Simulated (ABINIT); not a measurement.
# A GW chain in ABINIT: NbAgO3 (Pm-3m), part 3 of 3

Wanted: ground state, empty states, screening and self-energy for NbAgO3 (Pm-3m).

ABINIT 10.8.3; PBEsol and many-body steps on it, plane waves. Known limits of the many-body steps: not at the basis limit; screening head approximate; d shell near the gap, gap tends to lie low; coarse k mesh.

So far. Step 4 (Empty states on the mesh, 2×2×2 mesh, 122 bands): On this mesh the gap is 1.296 eV. Step 5 (Screening, 2×2×2 mesh, 112 bands, screening to 98 eV): Local fields lower ε∞ by 4 %. On a Γ-centred mesh this coarse the value itself is usually too large, while a short band sum pulls it down.

### 6. Self-energy, 2×2×2 mesh, 112 bands, screening to 98 eV

The self-energy is evaluated for the states that the input lists, and the levels follow from it, in one-shot runs by the linearised quasiparticle equation.

This step: G0W0 on PBEsol with spin-orbit coupling, plane waves, norm-conserving pseudopotentials.

run.abi reads:

```
acell 3*1.0 Angstrom
rprim 
  4.023986000000 0.000000000000 0.000000000000
  0.000000000000 4.023986000000 0.000000000000
  0.000000000000 0.000000000000 4.023986000000
ntypat 3
znucl 41 47 8
natom 5
typat 1 2 3 3 3
xred 
  0.000000000000 0.000000000000 0.000000000000
  0.500000000000 0.500000000000 0.500000000000
  0.500000000000 0.000000000000 0.000000000000
  0.000000000000 0.500000000000 0.000000000000
  0.000000000000 0.000000000000 0.500000000000
pp_dirpath "pseudos"
pseudos "Nb.upf, Ag.upf, O.upf"
ecut 37
nspinor 2
ngkpt 2 2 2
nshiftk 1
shiftk 0 0 0
kptopt 1
chksymbreak 0
istwfk *1
occopt 1
irdwfk 1
optdriver 4
nband 112
gwcalctyp 0
ecutsigx 37
symsigma 0
nkptgw 3
kptgw 
  0.5000000000 0.5000000000 0.0000000000
  0.5000000000 0.0000000000 0.0000000000
  0.0000000000 0.0000000000 0.0000000000
bdgw 
  47 54
  47 54
  47 54
ecuteps 3.6
irdscr 1
ppmodel 1
indata_prefix "in"
outdata_prefix "out"
tmpdata_prefix "tmp"
```

The run is started by

```console
OMP_NUM_THREADS=1 mpirun -n 4 abinit run.abi > log
```

Numbers of over 12 decimals in the logs are rounded to 6 here.

The log of the run:

```text
.Version 10.8.3 of ABINIT. v10.8.2 released Aug 2026.

 Symmetries : space group Pm -3 m (#221); Bravais cP (primitive cubic)
[... echo of the input left out ...]
== DATASET  1 ==================================================================
-   mpi_nproc: 4, omp_nthreads: 1 (-1 if OMP is not activated)

--- !DatasetInfo
iteration_state: {dtset: 1, }
dimensions: {natom: 5, nkpt: 4, mband: 112, nsppol: 1, nspinor: 2, nspden: 1, mpw: 4748, }
cutoff_energies: {ecut:  37.0, pawecutdg:  -1.0, }
electrons: {nelect:   5.00000000E+01, charge:   0.00000000E+00, occopt:   1.00000000E+00, tsmear:   1.00000000E-02, }

 SIGMA: Calculation of the GW corrections

 Based on a program developped by R.W. Godby, V. Olevano, G. Onida, and L. Reining.
 Incorporated in ABINIT by V. Olevano, G.-M. Rignanese, and M. Torrent.
.Using double precision arithmetic ; gwpc =  8

[... cell and pseudopotentials left out ...]
--------------------------------------------------------------------------------

 ==== K-mesh for the wavefunctions ====
 Number of points in the irreducible wedge :     4
[... list of points left out ...]
 Together with 48 symmetry operations and time-reversal symmetry
 yields     8 points in the full Brillouin Zone.

 ==== Q-mesh for screening function ====
 Number of points in the irreducible wedge :     4
[... list of points left out ...]
 Together with 48 symmetry operations and time-reversal symmetry
 yields     8 points in the full Brillouin Zone.

 vcoul_init : cutoff-mode = AUXILIARY_FUNCTION
 q-points for optical limit:   1
     1)      0.000010    0.000020    0.000030
 setmesh: FFT mesh size selected  =    45x   45x   45
          total number of points  =        91125

 Number of electrons calculated from density =   50.0000; Expected =   50.0000
 average of density, n =  0.113711
 r_s =    1.2805
 omega_plasma =   32.5280 [eV]

 === KS Band Gaps ===
  >>>> For spin  1
   Minimum direct gap =   1.4049 [eV], located at k-point      :   0.5000  0.0000  0.0000
   Fundamental gap    =   1.2963 [eV], Top of valence bands at :   0.5000  0.5000  0.0000
                                       Bottom of conduction at :   0.5000  0.0000  0.0000
 SIGMA fundamental parameters:
 PLASMON POLE MODEL  1
 number of plane-waves for SigmaX                 4729
 number of plane-waves for SigmaC and W            147
 number of plane-waves for wavefunctions          4729
 number of bands                                   112
 number of independent spin polarizations            1
 number of spinorial components                      2
 number of k-points in IBZ                           4
 number of q-points in IBZ                           4
 number of symmetry operations                      48
 number of k-points in BZ                            8
 number of q-points in BZ                            8
 number of frequencies for dSigma/dE                 9
 frequency step for dSigma/dE [eV]                0.25
 number of omega for Sigma on real axis              0
 max omega for Sigma on real axis  [eV]           0.00
 zcut for avoiding poles [eV]                     0.10

 EPSILON^-1 parameters (SCR file):
 dimension of the eps^-1 matrix on file            147
 dimension of the eps^-1 matrix used               147
 number of plane-waves for wavefunctions          4729
 number of bands                                   112
 number of q-points in IBZ                           4
 number of frequencies                               2
 number of real frequencies                          1
 number of imag frequencies                          1

 matrix elements of self-energy operator (all in [eV])

 Perturbative Calculation

--- !SelfEnergy_ee
iteration_state: {dtset: 1, }
kpoint     : [   0.500,    0.500,    0.000, ]
spin       : 1
KS_gap     :    3.748
QP_gap     :    5.031
Delta_QP_KS:    1.284
data: !SigmaeeData |
     Band     E0 <VxcDFT>   SigX SigC(E0)      Z dSigC/dE  Sig(E)    E-E0       E
       47   5.577 -23.611 -29.355   5.669   0.788  -0.269 -23.670  -0.059   5.518
       48   5.577 -23.611 -29.355   5.669   0.788  -0.269 -23.670  -0.059   5.518
       49   6.102 -21.362 -26.233   5.533   0.767  -0.304 -20.855   0.508   6.610
       50   6.102 -21.362 -26.233   5.533   0.767  -0.304 -20.855   0.508   6.610
       51   9.850 -18.651 -12.564  -3.801   0.784  -0.276 -16.859   1.792  11.642
       52   9.850 -18.651 -12.564  -3.801   0.784  -0.276 -16.859   1.791  11.642
       53   9.920 -18.600 -12.491  -3.832   0.784  -0.276 -16.815   1.785  11.705
       54   9.920 -18.600 -12.491  -3.832   0.784  -0.276 -16.815   1.785  11.705

--- !SelfEnergy_ee
iteration_state: {dtset: 1, }
kpoint     : [   0.500,    0.000,    0.000, ]
spin       : 1
KS_gap     :    1.405
QP_gap     :    2.862
Delta_QP_KS:    1.457
data: !SigmaeeData |
     Band     E0 <VxcDFT>   SigX SigC(E0)      Z dSigC/dE  Sig(E)    E-E0       E
       47   5.849 -22.858 -28.379   5.746   0.778  -0.286 -22.683   0.175   6.024
       48   5.849 -22.858 -28.379   5.746   0.778  -0.286 -22.683   0.175   6.024
[...]
--- !SelfEnergy_ee
iteration_state: {dtset: 1, }
kpoint     : [   0.000,    0.000,    0.000, ]
spin       : 1
KS_gap     :    2.473
QP_gap     :    3.479
Delta_QP_KS:    1.005
data: !SigmaeeData |
     Band     E0 <VxcDFT>   SigX SigC(E0)      Z dSigC/dE  Sig(E)    E-E0       E
[...]
50   5.030 -20.225 -25.348   5.836   0.766  -0.306 -19.679   0.546   5.576
       51   7.503 -16.736 -10.950  -3.871   0.810  -0.235 -15.185   1.551   9.054
       52   7.503 -16.736 -10.948  -3.871   0.810  -0.235 -15.183   1.553   9.056
       53   7.503 -16.736 -10.951  -3.870   0.810  -0.235 -15.185   1.551   9.054
       54   7.503 -16.736 -10.952  -3.870   0.810  -0.235 -15.186   1.550   9.054

== END DATASET(S) ==============================================================
================================================================================

 -outvars: echo values of variables after computation  --------
           etotal      0.0000000000E+00
            nband         112
             nkpt           4
          spgroup         221
 [... the other variables as echoed above ...]

 Calculation completed.
```

Run time: 28 s. Hardware: 4 MPI ranks of Arm Neoverse V1, shared host; peak memory 1.4 GiB.

Numbers from this step:

- G0W0 gap on the points computed: 2.392 eV
- starting gap on the mesh: 1.296 eV
- k of the valence top: 0.5, 0.5, 0
- k of the conduction bottom: 0.5, 0, 0
- Z at the valence top: 0.767
- Z at the conduction bottom: 0.811
- least direct G0W0 gap on the computed points: 2.862 eV

The gap on the mesh goes from 1.30 eV to 2.39 eV, a correction of +1.10 eV.

Limits: finite bands, cutoff and mesh; screening head approximate; d shell near the gap, gap tends to lie low; coarse k mesh. v1 is the top filled band, c1 the lowest empty one. Levels before and after the correction, in eV, zero at the valence-band top of each column:

|  | conduction bottom | valence top |
| --- | --- | --- |
| Kohn-Sham | 1.30 | 0.00 |
| G0W0 | 2.39 | 0.00 |

|  | level | energy (eV) |
| --- | --- | --- |
| Kohn-Sham | (0.5 0.5 0) v3 | -0.525 |
| Kohn-Sham | (0.5 0.5 0) v2-v1 | 0.000 |
| Kohn-Sham | (0.5 0.5 0) c1-c2 | 3.748 |
| Kohn-Sham | (0.5 0.5 0) c3 | 3.817 |
| Kohn-Sham | (0.5 0 0) v3 | -0.253 |
| Kohn-Sham | (0.5 0 0) v2-v1 | -0.109 |
| Kohn-Sham | (0.5 0 0) c1-c2 | 1.296 |
| Kohn-Sham | (0.5 0 0) c3 | 3.714 |
| G0W0 | (0.5 0.5 0) v3 | -1.092 |
| G0W0 | (0.5 0.5 0) v2-v1 | 0.000 |
| G0W0 | (0.5 0.5 0) c1-c2 | 5.032 |
| G0W0 | (0.5 0.5 0) c3 | 5.095 |
| G0W0 | (0.5 0 0) v3 | -0.586 |
| G0W0 | (0.5 0 0) v2-v1 | -0.470 |
| G0W0 | (0.5 0 0) c1-c2 | 2.392 |
| G0W0 | (0.5 0 0) c3 | 4.990 |

### 7. Where the time went

Times are wall times on 4 MPI ranks of Arm Neoverse V1, shared host, good to a factor of about two.

| step | time | share | memory (GiB) |
| --- | --- | --- | --- |
| ground state | 2.9 min | 34 % | 0.44 |
| bands along the symmetry lines | 3.4 min | 40 % | 0.55 |
| empty states on the mesh | 87 s | 17 % | 0.4 |
| screening | 17 s | 3 % | 1.1 |
| self-energy | 28 s | 6 % | 1.4 |

### 8. Outcome

| Quantity | Value |
| --- | --- |
| PBEsol gap | 1.30 eV, indirect |
| G0W0 gap on the mesh | 2.39 eV |
| GW settings | 2×2×2 mesh, 112 bands, screening to 98 eV, Godby-Needs plasmon pole |
| known limits | not at the basis limit; screening head approximate; d shell near the gap, gap tends to lie low; coarse k mesh |

**Reading.** G0W0 moves the gap on the mesh from 1.30 eV to 2.39 eV (+1.10 eV), with Z of 0.77 and 0.81 at the edges. Local fields lower the RPA ε∞ on this mesh from 21.85 to 21.04; a Γ-centred mesh this coarse tends to raise both, most where the direct gap is narrow, while a short band sum lowers them. Only 3 of the mesh's irreducible points were corrected, so a valley elsewhere could overtake. Bands and cutoff are finite, so the gap is not at the basis limit. The miss can reach some tenths of an eV and take either sign; the mesh is an error of its own. In the G0W0 run levels were corrected at 3 k points alone, so a gap called «on the mesh» is the least over those, and an edge elsewhere would be missed. The 2×2×2 mesh is coarse for this cell, which bears on the long-range parts of exchange and screening. This is the ideal cubic cell; many perovskites, halides above all, are cubic only on average, and local tilts or off-centring can widen the gap. The long-wavelength limit of the screening leaves out the non-local commutator, which shifts ε∞. A d shell, filled or nearly so, lies near the gap. One-shot GW converges very slowly in bands there, not always from below, and on a semilocal start the gap tends to come out low; starts rich in exact exchange can overshoot instead.

[Paths, hosts, dates, memory and timing lines, banners, echoed tables and standing remarks are left out of the program output.]

[Logs are printed without paths, hosts, clocks, repeated set-up lines and the standing remarks that a program may print on its own settings, such as how far it seeks lower states.]

[Runs of the session that timed out or met a known fault of the program may be left out.]

[Hosts, paths, dates, database ids (printed as entryN), source tags and the programs' standing remarks are cut or masked in the printed files.]

[G0W0 gaps are taken among the corrected bands and points alone; a level outside them can change the order at an edge.]

[Where the unnamed code stands beside ABINIT at settings called matched, ABINIT's density can come from a denser mesh and the files from another edition; pairs whose starting gaps differed by over 0.03 eV were left out, so agreement reads better than it is.]
